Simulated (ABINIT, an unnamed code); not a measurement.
# KCdF3 (Pm-3m): G0W0 on several meshes in ABINIT

Wanted: mesh dependence and cost of G0W0 for KCdF3 (Pm-3m).

Main program and level: ABINIT 10.8.3; LDA and many-body steps on it, plane waves.

## Step 1: Set-up

Symmetry: Pm-3m, No. 221, cubic system. The conventional cell has a = 4.382 Å, b = 4.382 Å, c = 4.382 Å, α = 90.00°, β = 90.00°, γ = 90.00°. Nearest to K lie 12 F at 3.10 Å. Cd has 6 F at 2.19 Å nearest. Nearest to F lie 2 Cd at 2.19 Å and 4 K at 3.10 Å. Farther neighbours and most contacts between anions are not listed.

The cell and positions are those that the Materials Project relaxed with its own functionals (PBE, PBE+U or r2SCAN), kept fixed.

## Step 2: Empty states on the mesh, 2×2×2 mesh, 177 bands

This step: ABINIT 10.8.3; DFT, LDA, plane waves, norm-conserving pseudopotentials.

The sums over transitions need many empty states on a uniform mesh; this step solves for them.

Input file run.abi:

```
acell 3*1.0 Angstrom
rprim 
  4.382089020000 0.000000000000 0.000000000000
  0.000000000000 4.382089020000 0.000000000000
  0.000000000000 0.000000000000 4.382089020000
ntypat 3
znucl 19 48 9
natom 5
typat 1 2 3 3 3
xred 
  0.000000000000 0.000000000000 0.000000000000
  0.500000000000 0.500000000000 0.500000000000
  0.000000000000 0.500000000000 0.500000000000
  0.500000000000 0.000000000000 0.500000000000
  0.500000000000 0.500000000000 0.000000000000
pp_dirpath "pseudos"
pseudos "K.upf, Cd.upf, F.upf"
ecut 47
ngkpt 2 2 2
nshiftk 1
shiftk 0 0 0
kptopt 1
chksymbreak 0
iscf -2
irdden 1
istwfk *1
nband 177
nbdbuf 16
tolwfr 1e-09
nstep 60
prtvol 0
indata_prefix "in"
outdata_prefix "out"
tmpdata_prefix "tmp"
```

Launch:

```bash
$ OMP_NUM_THREADS=1 mpirun -n 4 abinit run.abi > log
```

Numbers of over 12 decimals in the logs are rounded to 6 here.

The program printed:

```text
.Version 10.8.3 of ABINIT. v10.8.2 released Aug 2026.

 Symmetries : space group Pm -3 m (#221); Bravais cP (primitive cubic)
[... echo of the input left out ...]
== DATASET  1 ==================================================================
-   mpi_nproc: 4, omp_nthreads: 1 (-1 if OMP is not activated)

--- !DatasetInfo
iteration_state: {dtset: 1, }
dimensions: {natom: 5, nkpt: 4, mband: 177, nsppol: 1, nspinor: 1, nspden: 1, mpw: 8778, }
cutoff_energies: {ecut:  47.0, pawecutdg:  -1.0, }
[...]
2.84603    2.84603    2.85364    2.85364    2.85364    2.90841    2.91020    2.91020
   2.91020    2.91273    2.91273    2.91273    2.93330    2.93338    2.95710    2.95710
   2.95712
 prteigrs : prtvol=0 or 1, do not print more k-points.

== END DATASET(S) ==============================================================
================================================================================

 -outvars: echo values of variables after computation  --------
            nband         177
             nkpt           4
          spgroup         221
 [... the other variables as echoed above ...]

 Calculation completed.
```

Run time: 2.1 min. Hardware: 4 MPI ranks of Arm Neoverse N1, shared host; peak memory 0.47 GiB.

Numbers from this step:

```
gap                                                           : 2.829 eV
k of the valence top                                          : 0.5, 0.5, 0.5
k of the conduction bottom                                    : 0, 0, 0
least direct gap                                              : 4.618 eV
k points computed                                             : 4
lowest point of the top converged band, above the valence top : 73.5546 eV
```

On this mesh the gap is 2.829 eV.

The density comes from a self-consistent run that is not shown.

## Step 3: Screening, 2×2×2 mesh, 80 bands, screening to 114.3 eV

The RPA dielectric matrix is built and inverted for each q.

This step: RPA screening on LDA, plane waves, norm-conserving pseudopotentials.

run.abi: that of step 2 with these lines changed.

```diff
@@ -23,10 +23,11 @@
 chksymbreak 0
-iscf -2
-irdden 1
 istwfk *1
-nband 177
-nbdbuf 16
-tolwfr 1e-09
-nstep 60
-prtvol 0
+occopt 1
+irdwfk 1
+optdriver 3
+nband 80
+ecuteps 4.2
+inclvkb 2
+awtr 1
+symchi 1
 indata_prefix "in"
```

The program printed:

```text
.Version 10.8.3 of ABINIT. v10.8.2 released Aug 2026.

 Symmetries : space group Pm -3 m (#221); Bravais cP (primitive cubic)
[... echo of the input left out ...]
== DATASET  1 ==================================================================
-   mpi_nproc: 4, omp_nthreads: 1 (-1 if OMP is not activated)

--- !DatasetInfo
iteration_state: {dtset: 1, }
dimensions: {natom: 5, nkpt: 4, mband: 80, nsppol: 1, nspinor: 1, nspden: 1, mpw: 8778, }
cutoff_energies: {ecut:  47.0, pawecutdg:  -1.0, }
electrons: {nelect:   5.00000000E+01, charge:   0.00000000E+00, occopt:   1.00000000E+00, tsmear:   1.00000000E-02, }

 SCREENING: Calculation of the susceptibility and dielectric matrices

 Based on a program developped by R.W. Godby, V. Olevano, G. Onida, and L. Reining.
 Incorporated in ABINIT by V. Olevano, G.-M. Rignanese, and M. Torrent.
.Using double precision arithmetic ; gwpc =  8

[... cell and pseudopotentials left out ...]
--------------------------------------------------------------------------------

 ==== K-mesh for the wavefunctions ====
 Number of points in the irreducible wedge :     4
[... list of points left out ...]
 Together with 48 symmetry operations and time-reversal symmetry
 yields     8 points in the full Brillouin Zone.

 ==== Q-mesh for the screening function ====
 Number of points in the irreducible wedge :     4
[... list of points left out ...]
 Together with 48 symmetry operations and time-reversal symmetry
 yields     8 points in the full Brillouin Zone.

 setmesh: FFT mesh size selected  =    36x   36x   36
          total number of points  =        46656

 vcoul_init : cutoff-mode = AUXILIARY_FUNCTION
 q-points for optical limit:   1
     1)      0.000010    0.000020    0.000030

- screening: taking advantage of time-reversal symmetry
- Maximum band index for partially occupied states nbvw = 25
- Remaining bands to be divided among processors   nbcw = 55
- Number of bands treated by each node ~13

 Number of electrons calculated from density =   50.0000; Expected =   50.0000
 average of density, n =  0.088050
 r_s =    1.3944
 omega_plasma =   28.6234 [eV]

 calculating chi0 at frequencies [eV] :
  1    0.000000E+00    0.000000E+00
  2    0.000000E+00    2.862335E+01

--------------------------------------------------------------------------------
  q-point number  1        q = ( 0.000000, 0.000000, 0.000000) [r.l.u.]
--------------------------------------------------------------------------------
[... chi0 elements left out ...]
 For q-point:  0.000010 0.000020 0.000030
  dielectric constant =   2.3045
  dielectric constant without local fields =   2.4362

  Average fulfillment of the sum rule on Im[epsilon] for q-point    1 :     31.79  [%]
[... wings left out ...]
  q-point number  2        q = ( 0.500000, 0.000000, 0.000000) [r.l.u.]
--------------------------------------------------------------------------------
[... chi0 elements left out ...]
  Average fulfillment of the sum rule on Im[epsilon] for q-point    2 :     39.24  [%]

 [... 2 further q-points ...]
```

The job ended after 27 s (4 MPI ranks; peak memory 1.1 GiB; 1.8 min of CPU time).

This step gave:

```yaml
eps_infinity_with_local_fields_on_this_mesh_along_the_program_s_q_direction: 2.304
the_same_without_local_fields: 2.436
plasma_frequency: 28.62 eV
plane_waves_in_the_screening_matrix: 251
```

Local fields lower ε∞ by 5 %. On a Γ-centred mesh this coarse the value itself is usually too large, while a short band sum pulls it down.

## Step 4: 2×2×2

The self-energy is evaluated for the states that the input lists, and the levels follow from it, in one-shot runs by the linearised quasiparticle equation.

This step: G0W0 on LDA, plane waves, norm-conserving pseudopotentials.

run.abi: that of step 3 with these lines changed.

```diff
@@ -26,8 +26,17 @@
 irdwfk 1
-optdriver 3
+optdriver 4
 nband 80
+gwcalctyp 0
+ecutsigx 47
+symsigma 1
+nkptgw 2
+kptgw 
+  0.5000000000 0.5000000000 0.5000000000
+  0.0000000000 0.0000000000 0.0000000000
+bdgw 
+  24 28
+  23 28
 ecuteps 4.2
-inclvkb 2
-awtr 1
-symchi 1
+irdscr 1
+ppmodel 1
 indata_prefix "in"
```

The program printed:

```text
.Version 10.8.3 of ABINIT. v10.8.2 released Aug 2026.

 Symmetries : space group Pm -3 m (#221); Bravais cP (primitive cubic)
[... echo of the input left out ...]
== DATASET  1 ==================================================================
-   mpi_nproc: 4, omp_nthreads: 1 (-1 if OMP is not activated)

--- !DatasetInfo
iteration_state: {dtset: 1, }
dimensions: {natom: 5, nkpt: 4, mband: 80, nsppol: 1, nspinor: 1, nspden: 1, mpw: 8778, }
cutoff_energies: {ecut:  47.0, pawecutdg:  -1.0, }
electrons: {nelect:   5.00000000E+01, charge:   0.00000000E+00, occopt:   1.00000000E+00, tsmear:   1.00000000E-02, }

 SIGMA: Calculation of the GW corrections

 Based on a program developped by R.W. Godby, V. Olevano, G. Onida, and L. Reining.
 Incorporated in ABINIT by V. Olevano, G.-M. Rignanese, and M. Torrent.
.Using double precision arithmetic ; gwpc =  8

[... cell and pseudopotentials left out ...]
--------------------------------------------------------------------------------

 ==== K-mesh for the wavefunctions ====
 Number of points in the irreducible wedge :     4
[... list of points left out ...]
 Together with 48 symmetry operations and time-reversal symmetry
 yields     8 points in the full Brillouin Zone.

 ==== Q-mesh for screening function ====
 Number of points in the irreducible wedge :     4
[... list of points left out ...]
 Together with 48 symmetry operations and time-reversal symmetry
 yields     8 points in the full Brillouin Zone.

 vcoul_init : cutoff-mode = AUXILIARY_FUNCTION
 q-points for optical limit:   1
     1)      0.000010    0.000020    0.000030
 setmesh: FFT mesh size selected  =    54x   54x   54
          total number of points  =       157464

 Number of electrons calculated from density =   50.0000; Expected =   50.0000
 average of density, n =  0.088050
 r_s =    1.3944
 omega_plasma =   28.6234 [eV]

 === KS Band Gaps ===
  >>>> For spin  1
   Minimum direct gap =   4.6176 [eV], located at k-point      :   0.0000  0.0000  0.0000
   Fundamental gap    =   2.8288 [eV], Top of valence bands at :   0.5000  0.5000  0.5000
                                       Bottom of conduction at :   0.0000  0.0000  0.0000
 SIGMA fundamental parameters:
 PLASMON POLE MODEL  1
 number of plane-waves for SigmaX                 8733
 number of plane-waves for SigmaC and W            251
 number of plane-waves for wavefunctions          8733
 number of bands                                    80
 number of independent spin polarizations            1
 number of spinorial components                      1
 number of k-points in IBZ                           4
 number of q-points in IBZ                           4
 number of symmetry operations                      48
 number of k-points in BZ                            8
 number of q-points in BZ                            8
 number of frequencies for dSigma/dE                 9
 frequency step for dSigma/dE [eV]                0.25
 number of omega for Sigma on real axis              0
 max omega for Sigma on real axis  [eV]           0.00
 zcut for avoiding poles [eV]                     0.10

 EPSILON^-1 parameters (SCR file):
 dimension of the eps^-1 matrix on file            251
 dimension of the eps^-1 matrix used               251
 number of plane-waves for wavefunctions          8733
 number of bands                                    80
 number of q-points in IBZ                           4
 number of frequencies                               2
 number of real frequencies                          1
 number of imag frequencies                          1

 matrix elements of self-energy operator (all in [eV])

 Perturbative Calculation

--- !SelfEnergy_ee
iteration_state: {dtset: 1, }
kpoint     : [   0.500,    0.500,    0.500, ]
spin       : 1
KS_gap     :    7.513
QP_gap     :   11.331
Delta_QP_KS:    3.819
data: !SigmaeeData |
     Band     E0 <VxcDFT>   SigX SigC(E0)      Z dSigC/dE  Sig(E)    E-E0       E
       24   1.503 -25.696 -32.242   4.923   0.815  -0.226 -27.019  -1.322   0.180
       25   1.503 -25.696 -32.242   4.923   0.815  -0.226 -27.019  -1.322   0.180
       26   9.015 -10.695  -5.052  -2.815   0.883  -0.133  -8.198   2.496  11.511
       27   9.015 -10.695  -5.052  -2.815   0.883  -0.133  -8.198   2.496  11.511
       28   9.015 -10.695  -5.052  -2.815   0.883  -0.133  -8.198   2.496  11.511

--- !SelfEnergy_ee
iteration_state: {dtset: 1, }
kpoint     : [   0.000,    0.000,    0.000, ]
spin       : 1
KS_gap     :    4.618
QP_gap     :    8.328
Delta_QP_KS:    3.710
data: !SigmaeeData |
     Band     E0 <VxcDFT>   SigX SigC(E0)      Z dSigC/dE  Sig(E)    E-E0       E
       23  -0.286 -21.815 -29.294   5.529   0.793  -0.262 -23.361  -1.546  -1.832
       24  -0.286 -21.815 -29.294   5.529   0.793  -0.262 -23.361  -1.546  -1.832
       25  -0.286 -21.815 -29.294   5.529   0.793  -0.262 -23.361  -1.546  -1.832
       26   4.331 -12.205  -7.019  -2.717   0.877  -0.140 -10.040   2.164   6.496
       27   9.542  -9.378  -3.862  -2.655   0.893  -0.120  -6.825   2.554  12.096
       28   9.542  -9.378  -3.862  -2.655   0.893  -0.120  -6.825   2.554  12.096

== END DATASET(S) ==============================================================
================================================================================

 -outvars: echo values of variables after computation  --------
           etotal      0.0000000000E+00
            nband          80
             nkpt           4
          spgroup         221
 [... the other variables as echoed above ...]

 Calculation completed.
```

Run time: 12 s. Hardware: 4 MPI ranks; peak memory 1.1 GiB; 47 s of CPU time.

This step gave:

```yaml
g0w0_gap_on_the_points_computed: 6.316 eV
starting_gap_on_the_mesh: 2.829 eV
k_of_the_valence_top: 0.5, 0.5, 0.5
k_of_the_conduction_bottom: 0, 0, 0
z_at_the_valence_top: 0.815
z_at_the_conduction_bottom: 0.877
least_direct_g0w0_gap_on_the_computed_points: 8.328 eV
```

The gap on the mesh goes from 2.83 eV to 6.32 eV, a correction of +3.49 eV.

## Step 5: Empty states on the mesh, 4×4×4 mesh, 88 bands

This step: DFT, LDA, plane waves, norm-conserving pseudopotentials.

run.abi: that of step 4 with these lines changed.

```diff
@@ -18,3 +18,3 @@
 ecut 47
-ngkpt 2 2 2
+ngkpt 4 4 4
 nshiftk 1
@@ -23,20 +23,10 @@
 chksymbreak 0
+iscf -2
+irdden 1
 istwfk *1
-occopt 1
-irdwfk 1
-optdriver 4
-nband 80
-gwcalctyp 0
-ecutsigx 47
-symsigma 1
-nkptgw 2
-kptgw 
-  0.5000000000 0.5000000000 0.5000000000
-  0.0000000000 0.0000000000 0.0000000000
-bdgw 
-  24 28
-  23 28
-ecuteps 4.2
-irdscr 1
-ppmodel 1
+nband 88
+nbdbuf 8
+tolwfr 1e-09
+nstep 60
+prtvol 0
 indata_prefix "in"
```

The program printed:

```text
.Version 10.8.3 of ABINIT. v10.8.2 released Aug 2026.

 Symmetries : space group Pm -3 m (#221); Bravais cP (primitive cubic)
[... echo of the input left out ...]
== DATASET  1 ==================================================================
-   mpi_nproc: 4, omp_nthreads: 1 (-1 if OMP is not activated)

--- !DatasetInfo
iteration_state: {dtset: 1, }
dimensions: {natom: 5, nkpt: 10, mband: 88, nsppol: 1, nspinor: 1, nspden: 1, mpw: 8778, }
cutoff_energies: {ecut:  47.0, pawecutdg:  -1.0, }
[...]
1.45178    1.45691    1.45691    1.53842    1.53842    1.53842    1.53859    1.53859
   1.53859    1.58421    1.58421    1.58421    1.63312    1.63312    1.63312    1.66959
 prteigrs : prtvol=0 or 1, do not print more k-points.

== END DATASET(S) ==============================================================
================================================================================

 -outvars: echo values of variables after computation  --------
            nband          88
             nkpt          10
          spgroup         221
 [... the other variables as echoed above ...]

 Calculation completed.
```

Run time: 2.1 min. Hardware: 4 MPI ranks; peak memory 0.44 GiB.

This step gave:

```
gap                                                           : 2.829 eV
k of the valence top                                          : 0.5, 0.5, 0.5
k of the conduction bottom                                    : 0, 0, 0
least direct gap                                              : 4.618 eV
k points computed                                             : 10
lowest point of the top converged band, above the valence top : 39.95 eV
```

On this mesh the gap is 2.829 eV.

## Step 6: Screening, 4×4×4 mesh, 80 bands, screening to 114.3 eV

This step: RPA screening on LDA, plane waves, norm-conserving pseudopotentials.

run.abi: that of step 5 with these lines changed.

```diff
@@ -23,10 +23,11 @@
 chksymbreak 0
-iscf -2
-irdden 1
 istwfk *1
-nband 88
-nbdbuf 8
-tolwfr 1e-09
-nstep 60
-prtvol 0
+occopt 1
+irdwfk 1
+optdriver 3
+nband 80
+ecuteps 4.2
+inclvkb 2
+awtr 1
+symchi 1
 indata_prefix "in"
```

The program printed:

```text
.Version 10.8.3 of ABINIT. v10.8.2 released Aug 2026.

 Symmetries : space group Pm -3 m (#221); Bravais cP (primitive cubic)
[... echo of the input left out ...]
== DATASET  1 ==================================================================
-   mpi_nproc: 4, omp_nthreads: 1 (-1 if OMP is not activated)

--- !DatasetInfo
iteration_state: {dtset: 1, }
dimensions: {natom: 5, nkpt: 10, mband: 80, nsppol: 1, nspinor: 1, nspden: 1, mpw: 8778, }
cutoff_energies: {ecut:  47.0, pawecutdg:  -1.0, }
electrons: {nelect:   5.00000000E+01, charge:   0.00000000E+00, occopt:   1.00000000E+00, tsmear:   1.00000000E-02, }

 SCREENING: Calculation of the susceptibility and dielectric matrices

 Based on a program developped by R.W. Godby, V. Olevano, G. Onida, and L. Reining.
 Incorporated in ABINIT by V. Olevano, G.-M. Rignanese, and M. Torrent.
.Using double precision arithmetic ; gwpc =  8

[... cell and pseudopotentials left out ...]
--------------------------------------------------------------------------------

 ==== K-mesh for the wavefunctions ====
 Number of points in the irreducible wedge :    10
[... list of points left out ...]
 Together with 48 symmetry operations and time-reversal symmetry
 yields    64 points in the full Brillouin Zone.

 ==== Q-mesh for the screening function ====
 Number of points in the irreducible wedge :    10
[... list of points left out ...]
 Together with 48 symmetry operations and time-reversal symmetry
 yields    64 points in the full Brillouin Zone.

 setmesh: FFT mesh size selected  =    36x   36x   36
          total number of points  =        46656

 vcoul_init : cutoff-mode = AUXILIARY_FUNCTION
 q-points for optical limit:   1
     1)      0.000010    0.000020    0.000030

- screening: taking advantage of time-reversal symmetry
- Maximum band index for partially occupied states nbvw = 25
- Remaining bands to be divided among processors   nbcw = 55
- Number of bands treated by each node ~13

 Number of electrons calculated from density =   50.0000; Expected =   50.0000
 average of density, n =  0.088050
 r_s =    1.3944
 omega_plasma =   28.6234 [eV]

 calculating chi0 at frequencies [eV] :
  1    0.000000E+00    0.000000E+00
  2    0.000000E+00    2.862335E+01

--------------------------------------------------------------------------------
  q-point number  1        q = ( 0.000000, 0.000000, 0.000000) [r.l.u.]
--------------------------------------------------------------------------------
[... chi0 elements left out ...]
 For q-point:  0.000010 0.000020 0.000030
  dielectric constant =   2.3053
  dielectric constant without local fields =   2.4351

  Average fulfillment of the sum rule on Im[epsilon] for q-point    1 :     32.21  [%]
[... wings left out ...]
  q-point number  2        q = ( 0.250000, 0.000000, 0.000000) [r.l.u.]
--------------------------------------------------------------------------------
[... chi0 elements left out ...]
  Average fulfillment of the sum rule on Im[epsilon] for q-point    2 :     44.86  [%]

 [... 8 further q-points ...]
```

The job ended after 2.9 min (4 MPI ranks; peak memory 1.9 GiB; 12 min of CPU time).

Numbers from this step:

```yaml
eps_infinity_with_local_fields_on_this_mesh_along_the_program_s_q_direction: 2.305
the_same_without_local_fields: 2.435
plasma_frequency: 28.62 eV
plane_waves_in_the_screening_matrix: 251
```

[end of part 1 of 2]

[Paths, hosts, dates, memory and timing lines, banners, echoed tables and standing remarks are left out of the program output.]

[Logs are printed without paths, hosts, clocks, repeated set-up lines and the standing remarks that a program may print on its own settings, such as how far it seeks lower states.]

[Runs of the session that timed out or met a known fault of the program may be left out.]

[Hosts, paths, dates, database ids (printed as entryN), source tags and the programs' standing remarks are cut or masked in the printed files.]

[G0W0 gaps are taken among the corrected bands and points alone; a level outside them can change the order at an edge.]

[Where the unnamed code stands beside ABINIT at settings called matched, ABINIT's density can come from a denser mesh and the files from another edition; pairs whose starting gaps differed by over 0.03 eV were left out, so agreement reads better than it is.]
